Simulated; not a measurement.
## Carriers in TiO2

How do electrons and holes move in TiO2? Find the band edges, their curvature and the transport coefficients against doping.

Method: DFT PBEsol, scalar-relativistic, plane waves, PAW; PAW set soft_1.

**1. The starting structure**

Symmetry: Imma, No. 74, orthorhombic system. The conventional cell has a = 5.946 Å, b = 6.575 Å, c = 6.575 Å, α = 90.00°, β = 90.00°, γ = 90.00°. Nearest to Ti lie 6 O at 1.94 to 2.00 Å. Nearest to Ti lie 6 O at 1.96 to 2.00 Å. O has 3 Ti at 1.94 to 2.00 Å nearest. Nearest to O lie 3 Ti at 1.96 to 2.00 Å. Farther neighbours and most contacts between anions are not listed.

**2. A first look on a coarse mesh**

A cheap first run: it tells metal from semiconductor and sets the mesh and the occupations of what follows.

input.yaml

```yaml
crystal:
  lattice:
    - [-2.97316, 3.287369, 3.287402]
    - [2.97316, -3.287369, 3.287402]
    - [2.97316, 3.287369, -3.287402]
  atoms:
    - { symbol: Ti, position: [0.504755, 0.754755, 0.75] }
    - { symbol: Ti, position: [0.495245, 0.245245, 0.25] }
    - { symbol: Ti, position: [0.0, 0.0, 0.5] }
    - { symbol: Ti, position: [0.0, 0.5, 0.0] }
    - { symbol: O, position: [0.304919, 0.30477, 0.499851] }
    - { symbol: O, position: [0.195484, 0.250383, 0.945101] }
    - { symbol: O, position: [0.304919, 0.805068, 0.000149] }
    - { symbol: O, position: [0.805282, 0.250383, 0.554899] }
    - { symbol: O, position: [0.194718, 0.749617, 0.445101] }
    - { symbol: O, position: [0.804516, 0.749617, 0.054899] }
    - { symbol: O, position: [0.695081, 0.194932, 0.999851] }
    - { symbol: O, position: [0.695081, 0.69523, 0.500149] }
kpoints:
  mp_grid: { grid: [4, 4, 4] }
hamiltonian:
  xc: pbesol
  pseudopotentials: { kind: paw, paw: { folder: soft_1 }, xc_functional: pbe }
scf:
  occupations: { method: gaussian, width: 0.1 }
output:
  forces: true
  stress: true
  eigenvalues: true
basis:
  ecutwfc: 600.0
```

On the command line:

```sh
dft run input.yaml --threads 8 --pin off --max-ram 16384MiB --backend cpu --events-out ev --progress --plain --runs-dir out
```

Numbers of over 12 decimals in the logs are rounded to 6 here.

The program printed:

```text
Engine: dft, aarch64-unknown-linux-gnu
Pseudopotentials: kind: paw
Pseudopotential: Ti, paw, valence charge 12, recommended cutoff 420 eV (normal), soft_1/Ti.paw
Pseudopotential: O, paw, valence charge 6, recommended cutoff 420 eV (normal), soft_1/O.paw
Functional definition: PBEsol
  exchange = pbesol_x
  correlation = pbesol_c
Crystal: 12 atoms, lattice volume = 128.523 Å³
Basis set: ecut = 600 eV, 4255 PW (Γ), exchange–correlation on 90×90×90 points (8 copies of the dense FFT grid, shifted against one another)
Bands: 60, of which v1, the nominal top of the filled ones, is band 48 counted from 1 (47 counted from 0)
Symmetry: 8 space group operations
Space group: Imma (ITA 74), of the structure as read, at distance tolerance 5.0e-5 Å
k-points: 18 of 64
Non-local potential: Ti, projectors of the file, l = 0: 3, l = 1: 2, l = 2: 3, l = 3: 1
Non-local potential: O, projectors of the file, l = 0: 2, l = 1: 2, l = 2: 1
PAW form: soft (Blöchl's): semilocal exchange-correlation on the pseudo side does not see the compensation charge
PAW frozen core: Ti, regenerated for the run's functional, and the local potential with it (the file was generated under x = pbe(κ = 0.804, μ = 0.219515), c = pbe(β = 0.066725))
PAW frozen core: O, regenerated for the run's functional, and the local potential with it (the file was generated under x = pbe(κ = 0.804, μ = 0.219515), c = pbe(β = 0.066725))
PAW one-centre angular grid: Ti, 590 points (default); XC on 64 Gauss nodes
PAW one-centre angular grid: O, 110 points (default); XC on 64 Gauss nodes
Initial density: superposition of atomic densities (chi_scale 0.1, normalization cell, long waves kept (reshape's long-wave potential 0.00 eV rms))
Initial wavefunctions: pseudopotential atomic-orbital guess
Functional: x = pbesol(κ = 0.804, μ = 0.123457), c = pbesol(β = 0.046)
SCF iter   1: F=—  HF=-14399.291398 eV  |F-HF|=—  |Δ(HF+E_count)|=         —  Δρ=5.14e-2  dr2=3.11e0  ethr=3.10e-3  ⟨swp⟩=4.9  Hψ=3522  notcnv=0
preconditioner: auto → Resta (q_TF=auto, 2.599 Å⁻¹)  ε∞=8.8  [insulator: Δε(μ)=1.873 eV  Ē_g=9.409 eV  σ=0.100 eV  W_gap=1.00  n_scr=42 (ndim 8)  ℏωp=26.2 eV  f_vac=0.000  D(μ)=0.00/eV (n_scr^D=0)  ε∞_Penn≈8.8]
SCF iter   2: F=—  HF=-14399.218406 eV  |F-HF|=—  |Δ(HF+E_count)|=   7.30e-2  Δρ=3.08e-2  dr2=1.10e0  ethr=3.10e-3  ⟨swp⟩=2.0  Hψ=1351  notcnv=0  defer=107
SCF iter   3: F=—  HF=-14399.158791 eV  |F-HF|=—  |Δ(HF+E_count)|=   5.96e-2  Δρ=5.07e-3  dr2=4.19e-2  ethr=1.14e-3  ⟨swp⟩=2.5  Hψ=1661  notcnv=0  defer=107
SCF iter   4: F=—  HF=-14399.167168 eV  |F-HF|=—  |Δ(HF+E_count)|=   8.38e-3  Δρ=1.69e-3  dr2=4.85e-3  ethr=4.37e-5  ⟨swp⟩=2.7  Hψ=1501  notcnv=0  defer=53
automatic band count: iteration 4 solves 57 bands in place of 60: the levels show a gap, and the empty bands left out lie too high to hold charge; the band table lists the bands solved (type scf.n_extra_bands for more)
SCF iter   5: F=—  HF=-14399.169380 eV  |F-HF|=—  |Δ(HF+E_count)|=   2.21e-3  Δρ=4.28e-4  dr2=2.17e-4  ethr=5.05e-6  ⟨swp⟩=2.0  Hψ=1419  notcnv=0  defer=53
SCF iter   6: F=—  HF=-14399.169489 eV  |F-HF|=—  |Δ(HF+E_count)|=   1.10e-4  Δρ=1.19e-4  dr2=2.01e-5  ethr=2.26e-7  ⟨swp⟩=2.0  Hψ=1547  notcnv=0  defer=53
SCF iter   7: F=—  HF=-14399.169438 eV  |F-HF|=—  |Δ(HF+E_count)|=   5.10e-5  Δρ=3.32e-5  dr2=1.43e-6  ethr=2.09e-8  ⟨swp⟩=2.0  Hψ=1428  notcnv=0  defer=53
SCF iter   8: F=-14399.169439 eV  HF=-14399.169439 eV  |F-HF|=1.82e-8  |Δ(HF+E_count)|=   5.17e-7  Δρ=6.11e-6  dr2=3.29e-8  ethr=1.04e-10  ⟨swp⟩=8.1  Hψ=4731  notcnv=0
SCF 1 converged in 8 iterations: F = -14399.169439 eV  dr2 = 3.29e-8
  greatest PAW one-centre occupation: 0.999 electrons in one spin orbital (limit 2), on the Ti atom at site 3 (counted from 0), in its partial waves of l = 0
SCF converged after 8 iterations
Free energy (F): -14399.169439 eV
Harris-Foulkes:  -14399.169439 eV  (|F-HF|=1.82e-8)
Internal energy: -14399.169439 eV  (E = F + TS)
E sigma→0 (E₀):  -14399.169439 eV
Fermi energy:    9.400003 eV
--- Per-component energies (eV) ---
  E_band       = -834.273746
  E_kinetic    = 2448.223010
  E_local      = -6481.360857  (includes V_loc(G=0)·N_el)
  E_nonlocal   = 652.804872
  E_hartree    = 2436.128282
  E_xc         = -1026.510809
  E_vxc        = -1305.655178  (∫ρ·V_xc dr)
  E_paw        = -5311.943151  (= ΣΔE_a)
  E_vpaw       = -1020.539138  (= ΣTr[D̂ρ^β])
  E_aug_tail   = 0.001487  (compensation charges beyond the density's cutoff)
  E_ewald      = -7117.352114
  E_core_change = 0.839841  (= ΣΔE_core)
  E_smearing   = -0.000000  (= −TS)
  E_closure    = -0.000000  (closes the sum)
  Σ components = -14399.169439   (vs F -14399.169439, Δ=0.00e0)
--- Forces (eV/Å), atoms counted from 1 ---
  atom   1  Ti     0.00000000     0.00000000    -0.00880108
  atom   2  Ti    -0.00000000     0.00000000     0.00880108
  atom   3  Ti     0.00000000     0.00000000    -0.00000000
  atom   4  Ti    -0.00000000     0.00000000     0.00000000
  atom   5  O     -0.03189628     0.00000000     0.11387094
  atom   6  O      0.00000000    -0.12454699    -0.02021896
  atom   7  O      0.03189628     0.00000000     0.11387094
  atom   8  O     -0.00000000     0.12454699    -0.02021896
  atom   9  O      0.00000000    -0.12454699     0.02021896
  atom  10  O     -0.00000000     0.12454699     0.02021896
  atom  11  O     -0.03189628     0.00000000    -0.11387094
  atom  12  O      0.03189628     0.00000000    -0.11387094
  max |Σ_I F_I| component: 4.16e-17 eV/Å
--- Stress (GPa, compression-positive) ---
       -9.391940       0.000000       0.000000
        0.000000      -7.419818      -0.000000
        0.000000      -0.000000      -7.329194
  P = ⅓ Tr σ = -8.0470 GPa (-80.470 kbar)
--- Band table (eV; the first three rows and the last of 18) ---
  k-point 0: bands = [... 44 lower, 7.8284, 8.0631, 8.0648, 8.4959, 10.3042, 10.5719, 10.8562, 10.9076, ... 5 higher]
  k-point 1: bands = [... 44 lower, 7.6060, 7.6582, 7.7588, 8.2869, 10.6645, 10.7551, 10.8088, 11.0033, ... 5 higher]
  k-point 2: bands = [... 44 lower, 7.2920, 7.2920, 7.8751, 7.8751, 10.7034, 10.7034, 11.0754, 11.0754, ... 5 higher]
  k-point 17: bands = [... 44 lower, 7.2386, 7.2411, 7.4417, 7.4457, 10.3322, 10.3405, 10.9504, 10.9525, ... 5 higher]
```

It took 2.2 s on 8 threads of Arm Neoverse V1, shared host; peak memory 0.96 GiB.

In the SCF lines HF is the Harris–Foulkes energy and dr2 the Hartree energy of the density residual, in eV; the loop may stop once dr2 is under the threshold and the program's other checks hold. Hψ counts applications of the Hamiltonian.

This step gave:

- free energy: -14399.1694 eV
- pressure: -8.047 GPa
- energy per atom: -1199.9308 eV
- volume per atom: 10.71 Å³/atom
- VBM k: 0, 0, 0
- CBM k: 0, 0, 0
- gap on the ground-state mesh: 1.808 eV
- direct gap on the ground-state mesh: 1.808 eV

Force by atom:

```
atom  x (eV/Å)  y (eV/Å)  z (eV/Å)   size
 Ti1     0.000     0.000    -0.009  0.009
 Ti2     0.000     0.000     0.009  0.009
 Ti3     0.000     0.000     0.000  0.000
 Ti4     0.000     0.000     0.000  0.000
  O5    -0.032     0.000     0.114  0.118
  O6     0.000    -0.125    -0.020  0.126
  O7     0.032     0.000     0.114  0.118
  O8     0.000     0.125    -0.020  0.126
  O9     0.000    -0.125     0.020  0.126
 O10     0.000     0.125     0.020  0.126
 O11    -0.032     0.000    -0.114  0.118
 O12     0.032     0.000    -0.114  0.118
```

The cell starts stretched (-8.0 GPa), and the mesh shows a gap of 1.81 eV.

**3. Rough relaxation**

The start is far from rest, so a rough relaxation on the coarse mesh comes first.

input.yaml: that of step 2 with these lines changed.

```diff
@@ -31 +31,6 @@
   ecutwfc: 600.0
+relax:
+  adjacent_minimum: "off"
+  f_tol: 0.05
+  max_steps: 80
+  cell: { stress_tol: 0.5 }
```

The program printed:

```text
[...]
Crystal: 12 atoms, lattice volume = 128.523 Å³
Basis set: ecut = 600 eV, 4255 PW (Γ), exchange–correlation on 90×90×90 points (8 copies of the dense FFT grid, shifted against one another)
Bands: 60, of which v1, the nominal top of the filled ones, is band 48 counted from 1 (47 counted from 0)
Symmetry: 8 space group operations
[...]
k-points: 18 of 64
[...]
SCF iter   1: F=—  HF=-14399.291398 eV  |F-HF|=—  |Δ(HF+E_count)|=         —  Δρ=5.14e-2  dr2=3.11e0  ethr=3.10e-3  ⟨swp⟩=4.9  Hψ=3522  notcnv=0
[...]
SCF iter   8: F=-14399.169439 eV  HF=-14399.169439 eV  |F-HF|=1.91e-8  |Δ(HF+E_count)|=   5.25e-7  Δρ=6.23e-6  dr2=3.42e-8  ethr=1.04e-10  ⟨swp⟩=8.6  Hψ=5070  notcnv=0
SCF 1 converged in 8 iterations: F = -14399.169439 eV  dr2 = 3.42e-8
[...]
relax step   1: F+E_penalty+E_count = -14399.16943867 eV  Δ(F+E_penalty+E_count) = +0.000e0 eV  max|allowed force component| = 1.245e-1 eV/Å  Δτ_max = 0.0000 Å  P = -8.047 GPa  Ω = 128.523 Å³  (8 SCF iters, dr2 threshold 1.00e-7 eV, accepted)
Crystal: 12 atoms, lattice volume = 125.196 Å³
Basis set: ecut = 600 eV, 4167 PW (Γ), exchange–correlation on 90×90×90 points (8 copies of the dense FFT grid, shifted against one another)
[...]
iter 1 solved again at ethr=2.53e-5 eV; its pass at ethr=3.10e-3 eV (dr2=2.43e-2 eV) is discarded
[...]
SCF iter   7: F=-14399.277783 eV  HF=-14399.277784 eV  |F-HF|=2.32e-7  |Δ(HF+E_count)|=   2.05e-8  Δρ=1.89e-5  dr2=4.20e-7  ethr=1.25e-9  ⟨swp⟩=5.1  Hψ=4080  notcnv=0
SCF 2 converged in 7 iterations: F = -14399.277783 eV  dr2 = 4.20e-7
[...]
relax step   2: F+E_penalty+E_count = -14399.27778336 eV  Δ(F+E_penalty+E_count) = -1.083e-1 eV  max|allowed force component| = 3.622e-2 eV/Å  Δτ_max = 0.0025 Å  P = -2.257 GPa  Ω = 125.196 Å³  energy of the carried Pulay correction = +3.920e-4 eV  (7 SCF iters, dr2 threshold 1.20e-6 eV, accepted)
Crystal: 12 atoms, lattice volume = 123.901 Å³
Basis set: ecut = 600 eV, 4135 PW (Γ), exchange–correlation on 90×90×90 points (8 copies of the dense FFT grid, shifted against one another)
[...]
SCF iter   6: F=-14399.286611 eV  HF=-14399.286611 eV  |F-HF|=2.12e-7  |Δ(HF+E_count)|=   8.75e-7  Δρ=1.41e-5  dr2=2.95e-7  ethr=1.25e-9  ⟨swp⟩=5.1  Hψ=3987  notcnv=0
SCF 3 converged in 6 iterations: F = -14399.286611 eV  dr2 = 2.95e-7
relax step   3: F+E_penalty+E_count = -14399.28661113 eV  Δ(F+E_penalty+E_count) = -8.828e-3 eV  max|allowed force component| = 4.444e-2 eV/Å  Δτ_max = 0.0015 Å  P = +0.161 GPa  Ω = 123.901 Å³  energy of the carried Pulay correction = +5.474e-4 eV  (6 SCF iters, dr2 threshold 1.20e-6 eV, accepted)
[...]
SCF iter   4: F=-14399.286086 eV  HF=-14399.286086 eV  |F-HF|=7.62e-10  |Δ(HF+E_count)|=   3.79e-8  Δρ=1.31e-6  dr2=2.48e-9  ethr=1.25e-11  ⟨swp⟩=5.3  Hψ=3628  notcnv=0
SCF 4 converged in 4 iterations: F = -14399.286086 eV  dr2 = 2.48e-9
relax step   4: F+E_penalty+E_count = -14399.28608643 eV  Δ(F+E_penalty+E_count) = +5.247e-4 eV  max|allowed force component| = 4.445e-2 eV/Å  Δτ_max = 0.0000 Å  P = +0.159 GPa  Ω = 123.901 Å³  stress off target by 2.46e-1 GPa  SCF on the basis re-selected at this cell (its energy is not comparable with the rows above)  (4 SCF iters)
basis re-selected at this cell: Δ(F+E_penalty+E_count) = +5.247e-4 eV, ΔP = -0.002 GPa vs the last step (what re-selecting the basis moved, of the pressure what is left beyond the Pulay correction that the steps carried, after the strain that the cell walked since its last selection, with what the two solves' SCF thresholds leave and, on support functions, any second-order correction that the steps lacked; it is no m [...]
SCF converged after 4 iterations
Free energy (F): -14399.286086 eV
[...]
Internal energy: -14399.286086 eV  (E = F + TS)
E sigma→0 (E₀):  -14399.286086 eV
Fermi energy:    9.973116 eV
[...]
--- Forces (eV/Å), atoms counted from 1 ---
  atom   1  Ti     0.00000000     0.00000000    -0.04444661
  atom   2  Ti    -0.00000000     0.00000000     0.04444661
  atom   3  Ti    -0.00000000     0.00000000    -0.00000000
  atom   4  Ti     0.00000000     0.00000000     0.00000000
  atom   5  O      0.01667779     0.00000000    -0.02100333
  atom   6  O      0.00000000     0.02072647    -0.00280054
  atom   7  O     -0.01667779     0.00000000    -0.02100333
  atom   8  O     -0.00000000    -0.02072647    -0.00280054
  atom   9  O      0.00000000     0.02072647     0.00280054
  atom  10  O     -0.00000000    -0.02072647     0.00280054
  atom  11  O      0.01667779     0.00000000     0.02100333
  atom  12  O     -0.01667779     0.00000000     0.02100333
  max |Σ_I F_I| component: 5.20e-18 eV/Å
--- Stress (GPa, compression-positive) ---
        0.246027       0.000000       0.000000
        0.000000       0.114834      -0.000000
        0.000000      -0.000000       0.115656
  P = ⅓ Tr σ = 0.1588 GPa (1.588 kbar)
--- Band table (eV; the first three rows and the last of 18) ---
  k-point 0: bands = [... 44 lower, 8.3665, 8.5891, 8.5915, 9.0324, 10.9139, 11.1975, 11.4914, 11.5591, ... 8 higher]
  k-point 1: bands = [... 44 lower, 8.1157, 8.1718, 8.2771, 8.8090, 11.2974, 11.3877, 11.4436, 11.6537, ... 8 higher]
  k-point 2: bands = [... 44 lower, 7.7932, 7.7932, 8.3824, 8.3824, 11.3318, 11.3318, 11.7344, 11.7344, ... 8 higher]
  k-point 17: bands = [... 44 lower, 7.7606, 7.7614, 7.9616, 7.9659, 10.9482, 10.9541, 11.6039, 11.6050, ... 8 higher]
--- Relaxed structure (3 steps of the walk, 3 accepted, 1 SCFs on fresh bases) ---
  F+E_penalty+E_count = -14399.28608643 eV   max|allowed force component| = 4.445e-2 eV/Å   (the final SCF, on the basis selected at the relaxed cell)
  cell:  # Å, volume = 123.9012 Å³
    - [-2.938229, 3.246569, 3.247173]
    - [2.938229, -3.246569, 3.247173]
    - [2.938229, 3.246569, -3.247173]
  atoms:
    - { symbol: Ti, position: [0.504392, 0.754392, 0.75] }
    - { symbol: Ti, position: [0.495608, 0.245608, 0.25] }
    - { symbol: Ti, position: [-5.551115123125783e-17, -5.551115123125783e-17, 0.5] }
    - { symbol: Ti, position: [5.551115123125783e-17, 0.5, 0.0] }
    - { symbol: O, position: [0.304547, 0.304421, 0.499874] }
    - { symbol: O, position: [0.195522, 0.250092, 0.945429] }
    - { symbol: O, position: [0.304547, 0.804673, 0.000125738] }
    - { symbol: O, position: [0.804663, 0.250092, 0.554571] }
    - { symbol: O, position: [0.195337, 0.749908, 0.445429] }
    - { symbol: O, position: [0.804478, 0.749908, 0.054571] }
    - { symbol: O, position: [0.695453, 0.195327, 0.999874] }
    - { symbol: O, position: [0.695453, 0.695579, 0.500126] }
```

It took 9.2 s on 8 threads; peak memory 0.99 GiB.

The steps of the relaxation:

```
step  energy less that of the first step (eV)  largest force component (eV/Å)  pressure (GPa)  volume (Å³)
   1                                   0.0000                          0.1245           -8.05       128.52
   2                                  -0.1083                          0.0362           -2.26       125.20
   3                                  -0.1172                          0.0444            0.16       123.90
  4*                                  -0.1166                          0.0444            0.16       123.90
```

Relaxation steps marked * repeat the geometry before them on a plane-wave basis chosen anew for their cell, so energy and pressure can jump there.

Forces are held to the 8 operations that the run works with; a distortion that breaks them can't arise in this run.

```
conventional cell, symmetrised  before  after  change
                         a (Å)   5.946  5.876  -1.2 %
                         b (Å)   6.575  6.493  -1.2 %
                         c (Å)   6.575  6.494  -1.2 %
              volume (Å³/atom)   10.71  10.33  -3.6 %
```

This step gave:

```
free energy                         : -14399.2861 eV
pressure                            : 0.1588 GPa
energy per atom                     : -1199.9405 eV
volume per atom                     : 10.33 Å³/atom
gap on the ground-state mesh        : 1.882 eV
direct gap on the ground-state mesh : 1.882 eV
```

The relaxation ends with a largest force component of 0.044 eV/Å and a pressure of 0.16 GPa.

(Part 1 of 5 ends here.)

[Launcher and loader lines and one remark on files are left out of these logs.]

[Logs are printed without paths, hosts, clocks, repeated set-up lines and the standing remarks that a program may print on its own settings, such as how far it seeks lower states.]

[Hosts, paths, dates, database ids (printed as entryN), source tags and the programs' standing remarks are cut or masked in the printed files.]
